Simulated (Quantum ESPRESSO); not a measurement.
# O K-edge XANES of RbPO3 (Cmcm), part 2 of 4

Aim: the near-edge shape at the O K edge of RbPO3 (Cmcm), and what the core hole does to it.

Quantum ESPRESSO 7.5; X-ray absorption near-edge structure, plane-wave PAW PBEsol, one-electron final states by a Lanczos continued fraction.

So far. Step 2 (Ground state of the crystal): The mesh shows a gap of 4.50 eV, so the hole is first treated in a charged cell, without the excited electron. Step 3 (Spectrum without a core hole, O atom 5): Main maxima below 24 eV (height): 5.1 eV (1.70), 6.7 eV (1.84), 8.2 eV (2.08), 11.2 eV (1.18), 13.6 eV (1.31) and 21.3 eV (0.69). A K edge sees empty p states on the absorber.

### 5. Spectrum without a core hole, O atom 7

This cheap baseline ignores the attraction of the hole: it shows the absorber's empty states as they are in the ground state.

The absorber has 1 P at 1.50 Å (terminal, site symmetry m).

xspectra.in reads:

```
&input_xspectra
   calculation='xanes_dipole', edge='K'
   prefix='x', outdir='tmp', xiabs=5, xe0=4.1189
   xonly_plot=.false., x_save_file='xanes.sav'
   xniter=3000, xcheck_conv=20, xerror=0.005
   xcoordcrys=.false., xepsilon(1)=1, xepsilon(2)=0, xepsilon(3)=0
/
&plot
   xnepoint=413, xemin=-10, xemax=45, terminator=.true., cut_occ_states=.true.
   xgamma=0.4
/
&pseudos
   filecore='../O.wfc'
/
&cut_occ
   cut_desmooth=0.1, cut_stepl=0.05, cut_stepu=0.05, cut_ierror=1e-5
/
4 4 5 0 0 0
```

Run with:

```console
$ OMP_NUM_THREADS=1 mpirun --oversubscribe --bind-to none -np 4 xspectra.x -nk 4 -in xspectra.in > xspectra.out
```

The log of the run:

```text
     [... banner and references ...]
Reading input_file

     calculation: xanes_dipole

     xepsilon  [cartesian coordinates]:   1.000000   0.000000   0.000000

     xonly_plot: FALSE
        => complete calculation: Lanczos + spectrum plot

     filecore (core-wavefunction file): ../O.wfc

     main plot parameters:
        cut_occ_states: TRUE
        gamma_mode:  constant
        -> using xgamma [eV]:  0.40
        xemin [eV]: -10.00
        xemax [eV]:  45.00
        xnepoint:  413
        xe0 [eV]:   4.118900 (energy zero read in input file)

[...]
Results of STEP 1 successfully written in x_save_file
     x_save_file name:
     ->  xanes.sav
     x_save_file version:  2

     ... End STEP 1 ...

     ... Begin STEP 2 ...

     The spectrum is calculated using the following parameters:
        xe0 [eV]:    4.1189
        the occupied states are elimintate from the spectrum
        xemin [eV]: -10.00
        xemax [eV]:  45.00
        xnepoint:  413
        constant broadening parameter [eV]:    0.400
        Core level energy [eV]:  -543.1
         (from electron binding energy of neutral atoms in X-ray data booklet)

     Cross-section successfully written in xanes.dat

     ... End STEP 2 ...

                                END JOB XSpectra
```

It took 3.4 min on 4 MPI ranks of Intel Xeon Platinum 8488C (Sapphire Rapids), shared host; peak memory 0.23 GiB.

The O K spectrum, O atom 7, no core hole (energy from the lowest empty level; intensity scaled to a mean of 1 over the first 20 eV; the points at xe0, where the cut of filled states can leave a spike, are interpolated; polarised curves are means over the symmetry-equivalent atoms):

```csv
E (eV),isotropic,ε ∥ x,ε ∥ y,ε ∥ z
-2.00,0.04,0.05,0.04,0.04
-1.25,0.06,0.06,0.05,0.06
-0.50,0.08,0.09,0.07,0.08
0.25,0.14,0.16,0.12,0.13
1.00,0.27,0.33,0.23,0.26
1.75,0.59,0.68,0.48,0.60
2.50,1.24,1.38,1.05,1.30
3.25,1.52,1.36,1.15,2.04
4.00,1.29,1.32,1.26,1.30
4.75,1.41,1.48,1.52,1.22
5.50,1.56,1.39,1.51,1.76
6.25,1.89,1.92,1.98,1.75
7.00,2.19,2.83,1.90,1.85
7.75,1.72,2.12,1.76,1.29
8.50,1.28,1.18,1.77,0.91
9.25,0.97,0.90,1.35,0.67
10.00,0.84,0.80,1.01,0.71
10.75,0.82,0.74,0.67,1.04
11.50,0.81,0.79,0.62,1.02
12.25,0.70,0.67,0.58,0.86
13.00,0.72,0.61,0.69,0.87
13.75,0.77,0.69,0.76,0.87
14.50,0.79,0.68,0.74,0.95
15.25,0.81,0.76,0.85,0.81
16.00,0.76,0.67,0.76,0.84
16.75,0.83,0.67,0.94,0.87
17.50,0.82,0.58,1.11,0.78
18.25,0.70,0.56,0.80,0.74
19.00,0.71,0.64,0.73,0.76
19.75,0.62,0.65,0.58,0.64
20.50,0.57,0.59,0.54,0.58
21.25,0.60,0.63,0.59,0.59
22.00,0.68,0.75,0.59,0.68
22.75,0.70,0.92,0.61,0.56
23.50,0.70,0.92,0.66,0.52
24.25,0.74,0.94,0.69,0.60
25.00,0.76,1.04,0.62,0.61
25.75,0.70,0.91,0.58,0.62
26.50,0.71,0.94,0.59,0.59
27.25,0.73,0.96,0.62,0.62
28.00,0.84,1.09,0.75,0.69
28.75,0.86,1.29,0.71,0.59
29.50,0.76,1.11,0.66,0.50
30.25,0.74,1.09,0.67,0.45
31.00,0.70,0.95,0.70,0.47
31.75,0.67,0.84,0.69,0.46
```

Main maxima below 24 eV (height): 3.5 eV (1.56), 7.0 eV (2.19), 11.1 eV (0.88), 15.5 eV (0.82) and 17.1 eV (0.85). 

### 6. Another broadening

The final state's lifetime shortens with energy, so measured features broaden above the edge; the saved Lanczos coefficients are redrawn with a width that grows.

xspectra_plot.in reads:

```
&input_xspectra
   calculation='xanes_dipole', edge='K'
   prefix='x', outdir='tmp', xiabs=5, xe0=4.1189
   xonly_plot=.true., x_save_file='xanes.sav'
   xniter=3000, xcheck_conv=20, xerror=0.005
   xcoordcrys=.false., xepsilon(1)=1, xepsilon(2)=0, xepsilon(3)=0
/
&plot
   xnepoint=413, xemin=-10, xemax=45, terminator=.true., cut_occ_states=.true.
   gamma_mode='variable', gamma_energy(1)=4, gamma_energy(2)=25, gamma_value(1)=0.3, gamma_value(2)=2.5
/
&pseudos
   filecore='../O.wfc'
/
&cut_occ
   cut_desmooth=0.1, cut_stepl=0.05, cut_stepu=0.05, cut_ierror=1e-5
/
4 4 5 0 0 0
```

Run with:

```console
$ OMP_NUM_THREADS=1 xspectra.x -in xspectra_plot.in > xspectra_plot.out
```

The log of the run:

```text
     [... banner and references ...]
Reading input_file
     -------------------------------------------------------------------------

     calculation: xanes_dipole

     xonly_plot: TRUE
        => only the spectrum plot

     main plot parameters:
        cut_occ_states: TRUE
        gamma_mode:  variable
        -> first, constant up to point ( 4.00, 0.30) [eV]
        -> then, linear up to point (25.00, 2.50) [eV]
        -> finally, constant up to xemax
        xemin [eV]: -10.00
        xemax [eV]:  45.00
        xnepoint:  413
[...]
xemin [eV]: -10.00
        xemax [eV]:  45.00
        xnepoint:  413
        energy-dependent broadening parameter:
         -> first, constant up to point ( 4.00, 0.30) [eV]
         -> then, linear up to point (25.00, 2.50) [eV]
         -> finally, constant up to xemax
        Core level energy [eV]:  -543.1
         (from electron binding energy of neutral atoms in X-ray data booklet)

     Cross-section successfully written in xanes.dat

     -------------------------------------------------------------------------
                                END JOB XSpectra
     -------------------------------------------------------------------------
[key lines of the parts left out:]
Fermi level [eV]:   1.8670
```

The job ended after 4.9 s (1 MPI rank; peak memory 0.05 GiB).

With a Lorentzian half width 0.3 eV up to 4 eV, rising linearly to 2.5 eV at 25 eV (counted from xe0, 2.3 eV below the zero used here), the maxima are 3.4 eV (1.54) and 6.8 eV (1.88).

### 7. Reference energy of the cell

The photon energy needs a difference of total energies, so the cell and mesh of the coming hole run are first run without a hole.

scf.in reads:

```
&control
   calculation='scf', prefix='x', pseudo_dir='../pp', outdir='tmp', tprnfor=.true.
/
&system
   ibrav=0, nat=10, ntyp=3, nbnd=36
   ecutwfc=50, ecutrho=360
   occupations='fixed'
/
&electrons
   conv_thr=1.0e-07, electron_maxstep=120
   mixing_beta=0.5
/
ATOMIC_SPECIES
Rb 1.0 Rb.pbesol-spn-kjpaw.UPF
P 1.0 P.pbesol-nl-kjpaw.UPF
O 1.0 O.pbesol-n-kjpaw.UPF
CELL_PARAMETERS angstrom
  0.00000000 0.00000000 -4.86253100
  -6.07376400 0.00000000 0.00000000
  -3.03688200 6.69123400 0.00000000
ATOMIC_POSITIONS crystal
Rb   0.25000000 0.65611600 0.68776800
Rb   0.75000000 0.34388400 0.31223200
P    0.25000000 0.92239700 0.15520600
P    0.75000000 0.07760300 0.84479400
O    0.00000000 0.00000000 0.00000000
O    0.50000000 0.00000000 0.00000000
O    0.75000000 0.92111600 0.73121300
O    0.75000000 0.34767100 0.73121300
O    0.25000000 0.07888400 0.26878700
O    0.25000000 0.65232900 0.26878700
K_POINTS automatic
4 3 3 0 0 0
```

Run with:

```console
$ OMP_NUM_THREADS=1 mpirun --oversubscribe --bind-to none -np 4 pw.x -nk 4 -in scf.in > scf.out
```

The log of the run:

```text
     [... banner and references ...]
[banner, memory and clock lines left out]
using ibrav=0 with symmetry is DISCOURAGED, use correct ibrav instead

     G-vector sticks info

     bravais-lattice index     =            0
     lattice parameter (alat)  =       9.1889  a.u.
     unit-cell volume          =    1333.5924 (a.u.)^3
     number of atoms/cell      =           10
     number of atomic types    =            3
     number of electrons       =        64.00
[...]
Forces acting on atoms (cartesian axes, Ry/au):

     atom    1 type  1   force =     0.00000000   -0.00411517   -0.00000000
     atom    2 type  1   force =     0.00000000    0.00411517    0.00000000
     atom    3 type  2   force =     0.00000000   -0.00319649   -0.00000000
[...]
atom    9 type  3   force =    -0.00497444    0.00440548   -0.00000000
     atom   10 type  3   force =     0.00497444    0.00440548    0.00000000

     Total force =     0.015196     Total SCF correction =     0.000165

     XML data file, charge density, pseudopotentials, collected wavefunctions
[key lines of the parts left out:]
!    total energy              =    -828.74345875 Ry
convergence has been achieved in  17 iterations
```

Run time: 44 s. Hardware: 4 MPI ranks; peak memory 0.3 GiB; 2.9 min of CPU time.

Reference energy: -192990.269 eV with the cores included.

### 8. The atom with a core hole

The frozen core must hold the hole, so the absorber gets a data set of its own.

O.pbesol-n-kjpaw-1sch.ld1.in reads:

```
&input
   title='O', zed=8., rel=1, iswitch=3, dft='PBESOL',
   config='1s1 2s2 2p5'
/
&inputp
   file_pseudopw='O.pbesol-n-kjpaw-1sch.UPF', author='',
   lpaw=.true.,
   pseudotype=3,
   lloc=-1,
   rcloc=1.1,
   which_augfun='PSQ',
   rmatch_augfun_nc=.true.,
   nlcc=.true.,
   new_core_ps=.true.,
   rcore=0.7,
   tm=.true.,
   zval=7,
   lgipaw_reconstruction=.true., use_paw_as_gipaw=.true.
/
4
2S  1  0  2.00  0.00  1.00  1.30  0.0
2S  1  0  0.00  1.00  1.00  1.30  0.0
2P  2  1  5.00  0.00  0.90  1.35  0.0
2P  2  1  0.00  0.05  0.90  1.35  0.0
```

Run with:

```console
$ ld1.x < O.pbesol-n-kjpaw-1sch.ld1.in > O.pbesol-n-kjpaw-1sch.ld1.out
```

The log of the run:

```text
     [... banner and references ...]
PAW data will be used for GIPAW calculation
     --------------------------- All-electron run ----------------------------

     O
     scalar relativistic calculation

     atomic number is  8.00
     dft =PBESOL   lsd =0 sic =0 latt =0  beta=0.20 tr2=1.0E-14
     Exchange-correlation= PBESOL
                           (   1   4  10   8   0   0   0)
     mesh =1095 r(mesh) =  99.04343 a.u. xmin = -7.00 dx = 0.01250
     1 Ry =  13.60569312 eV, c = 137.03599908

     n l     nl                  e(Ry)          e(Ha)          e(eV)
     1 0     1S 1( 1.00)       -42.0918       -21.0459      -572.6886
     2 0     2S 1( 2.00)        -1.9341        -0.9671       -26.3152
     2 1     2P 1( 5.00)        -0.8492        -0.4246       -11.5534

     final scf error:  8.2E-15 reached in  21 iterations

     Etot =    -110.333738 Ry,     -55.166869 Ha,   -1501.166978 eV

     Ekin =     109.962805 Ry,      54.981402 Ha,    1496.120179 eV
     Encl =    -271.267939 Ry,    -135.633970 Ha,   -3690.788338 eV
     Eh   =      64.057535 Ry,      32.028767 Ha,     871.547163 eV
     Exc  =     -13.086138 Ry,      -6.543069 Ha,    -178.045982 eV

     normalization and overlap integrals

     s(1S/1S) =  1.000000  <r> =   0.1927  <r2> =    0.0500  r(max) =   0.1266
     s(1S/2S) = -0.000242
     s(2S/2S) =  1.000000  <r> =   1.0681  <r2> =    1.3914  r(max) =   0.8151
     s(2P/2P) =  1.000000  <r> =   1.0976  <r2> =    1.6046  r(max) =   0.7104

     ------------------------ End of All-electron run ------------------------

     --------------------- Generating PAW atomic setup --------------------

      Generating local potential from pseudized AE potential:
      Matching radius rcloc =   1.1000

[...]
(   1   4  10   8   0   0   0)
     mesh =1095 r(mesh) =  99.04343 a.u. xmin = -7.00 dx = 0.01250
     1 Ry =  13.60569312 eV, c = 137.03599908

     n l     nl                  e(Ry)          e(Ha)          e(eV)
[...]
final scf error:  8.2E-15 reached in  21 iterations

     Etot =    -110.333738 Ry,     -55.166869 Ha,   -1501.166978 eV

     Ekin =     109.962805 Ry,      54.981402 Ha,    1496.120179 eV
     Encl =    -271.267939 Ry,    -135.633970 Ha,   -3690.788338 eV
     Eh   =      64.057535 Ry,      32.028767 Ha,     871.547163 eV
     Exc  =     -13.086138 Ry,      -6.543069 Ha,    -178.045982 eV

     normalization and overlap integrals

     s(1S/1S) =  1.000000  <r> =   0.1927  <r2> =    0.0500  r(max) =   0.1266
     s(1S/2S) = -0.000242
     s(2S/2S) =  1.000000  <r> =   1.0681  <r2> =    1.3914  r(max) =   0.8151
     s(2P/2P) =  1.000000  <r> =   1.0976  <r2> =    1.6046  r(max) =   0.7104

     ------------------------ End of All-electron run ------------------------

     ---------------------- Testing the pseudopotential ----------------------

     O
     scalar relativistic calculation

     atomic number is  8.00   valence charge is  7.00
     dft = SLA  PW   PSX  PSC   lsd =0 sic =0 latt =0  beta=0.20 tr2=1.0E-14
     mesh =1095 r(mesh) =  99.04343 xmin = -7.00 dx = 0.01250

     n l     nl             e AE (Ry)        e PS (Ry)    De AE-PS (Ry)
     1 0     2S   1( 2.00)       -1.93413       -1.93414        0.00000
     2 1     2P   1( 5.00)       -0.84916       -0.84916        0.00001

     eps = 5.7E-15  iter =  4

     Etot =    -110.333738 Ry,     -55.166869 Ha,   -1501.166978 eV
     Etotps =   -51.199817 Ry,     -25.599909 Ha,    -696.609003 eV

     Ekin =      48.281940 Ry,      24.140970 Ha,     656.909256 eV
     Encl =    -128.188769 Ry,     -64.094385 Ha,   -1744.097059 eV
     Ehrt =      41.793146 Ry,      20.896573 Ha,     568.624721 eV
     Ecxc =     -13.086134 Ry,      -6.543067 Ha,    -178.045921 eV
     (Ecc =      -0.074215 Ry,      -0.037107 Ha,      -1.009745 eV)

     ---------------------- End of pseudopotential test ----------------------
```

It took 0.84 s on 1 MPI rank; peak memory 0.12 GiB.

Removing the core electron and adding it to the valence shell costs the free atom 532.9 eV.

### 9. Cell with FCH, O atom 5

The holes are 4.9 Å apart. The excited electron is left out and a uniform background balances the charge.

scf.in: that of step 7 with these lines changed.

```diff
@@ -4,5 +4,6 @@
 &system
-   ibrav=0, nat=10, ntyp=3, nbnd=36
+   ibrav=0, nat=10, ntyp=4, nbnd=36
    ecutwfc=50, ecutrho=360
    occupations='fixed'
+   tot_charge=1
 /
@@ -15,2 +16,3 @@
 P 1.0 P.pbesol-nl-kjpaw.UPF
+O0 1.0 O.pbesol-n-kjpaw-1sch.UPF
 O 1.0 O.pbesol-n-kjpaw.UPF
@@ -25,3 +27,3 @@
 P    0.75000000 0.07760300 0.84479400
-O    0.00000000 0.00000000 0.00000000
+O0   0.00000000 0.00000000 0.00000000
 O    0.50000000 0.00000000 0.00000000
```

Run with:

```console
$ OMP_NUM_THREADS=1 mpirun --oversubscribe --bind-to none -np 4 pw.x -nk 4 -in scf.in > scf.out
```

The log of the run:

```text
     [... banner and references ...]
[banner, memory and clock lines left out]
using ibrav=0 with symmetry is DISCOURAGED, use correct ibrav instead

     G-vector sticks info

     bravais-lattice index     =            0
     lattice parameter (alat)  =       9.1889  a.u.
     unit-cell volume          =    1333.5924 (a.u.)^3
     number of atoms/cell      =           10
     number of atomic types    =            4
     number of electrons       =        64.00
     number of Kohn-Sham states=           36
     kinetic-energy cutoff     =      50.0000  Ry
     charge density cutoff     =     360.0000  Ry
     scf convergence threshold =      1.0E-07
     mixing beta               =       0.5000
     number of iterations used =            8  plain     mixing
     Exchange-correlation= SLA  PW   PSX  PSC
                           (   1   4  10   8   0   0   0)

     celldm(1)=   9.188852  celldm(2)=   0.000000  celldm(3)=   0.000000
     celldm(4)=   0.000000  celldm(5)=   0.000000  celldm(6)=   0.000000

     crystal axes: (cart. coord. in units of alat)
               a(1) = (   0.000000   0.000000  -1.000000 )
               a(2) = (  -1.249095   0.000000   0.000000 )
               a(3) = (  -0.624548   1.376080   0.000000 )

     reciprocal axes: (cart. coord. in units 2 pi/alat)
               b(1) = (  0.000000  0.000000 -1.000000 )
               b(2) = ( -0.800580 -0.363351 -0.000000 )
               b(3) = (  0.000000  0.726702  0.000000 )

     PseudoPot. #1 for Rb:     Pseudo is Projector augmented-wave + core cor, Zval =  9.0

     ../pp/P.pbesol-nl-kjpaw.UPF
     Pseudo is Projector augmented-wave + core cor, Zval =  5.0
     Shape of augmentation charge: PSQ
[...]
Davidson diagonalization with overlap
     ethr =  1.86E-10,  avg # of iterations =  1.0

     total energy              =    -839.19507630 Ry
     estimated scf accuracy    <       0.00000011 Ry

     iteration # 19     ecut=    50.00 Ry     beta= 0.50
     Davidson diagonalization with overlap
     ethr =  1.66E-10,  avg # of iterations =  2.0

     End of self-consistent calculation

          k = 0.0000 0.0000 0.0000 (  7965 PWs)   bands (ev):

   -24.7759 -21.6672 -21.6502 -19.1662 -17.7051 -16.4592 -15.6907 -15.6404
   -13.4041  -9.2362  -8.0164  -7.3657  -5.9405  -5.8604  -5.7775  -5.7730
    -5.7591  -5.6680  -3.6198  -2.9786  -2.9521  -2.1862  -1.7016  -0.8434
    -0.7706  -0.5118  -0.1400   0.3956   0.4304   0.8618   1.1187   1.5572
     5.7829   7.4166   8.7592   8.9906

     [... bands of 13 further k-points ...]

     highest occupied, lowest unoccupied level (ev):     1.5572    5.7829

!    total energy              =    -839.19507628 Ry
     total all-electron energy =    -14145.246373 Ry
     estimated scf accuracy    <       0.00000003 Ry

     The total energy is the sum of the following terms:
     one-electron contribution =    -202.03229436 Ry
     hartree contribution      =     130.61482907 Ry
     xc contribution           =     -93.30232325 Ry
     ewald contribution        =    -185.99032395 Ry
     one-center paw contrib.   =    -488.48496379 Ry

     convergence has been achieved in  19 iterations

     Forces acting on atoms (cartesian axes, Ry/au):

     atom    1 type  1   force =     0.00000000   -0.00699672   -0.00146027
     atom    2 type  1   force =     0.00000000    0.00699672    0.00146027
     atom    3 type  2   force =     0.00000000    0.21951225   -0.21158186
[...]
atom    9 type  4   force =     0.02005203   -0.04438675    0.03010877
     atom   10 type  4   force =    -0.02005203   -0.04438675    0.03010877

     Total force =     0.446231     Total SCF correction =     0.000461

     XML data file, charge density, pseudopotentials, collected wavefunctions
```

Elapsed: 54 s, on 4 MPI ranks; peak memory 0.31 GiB; 3.6 min of CPU time.

Energy with the hole: -192455.881 eV, cores included.

(Part 2 of 4 ends here.)

[Banner, clock and machine lines of the logs are left out without a mark of their own.]

[Logs are printed without paths, hosts, clocks, repeated set-up lines and the standing remarks that a program may print on its own settings, such as how far it seeks lower states.]

[Hosts, paths, dates, database ids (printed as entryN), source tags and the programs' standing remarks are cut or masked in the printed files.]

[Lists of maxima count a maximum above −3 eV only where it reaches 4 % of the highest in the window and stands out from its surroundings by 2 % of it (1.5 % where it reaches 55 %); shoulders and weaker maxima are passed over, and of the rest the first, up to two pre-edge ones and the few strongest are named.]
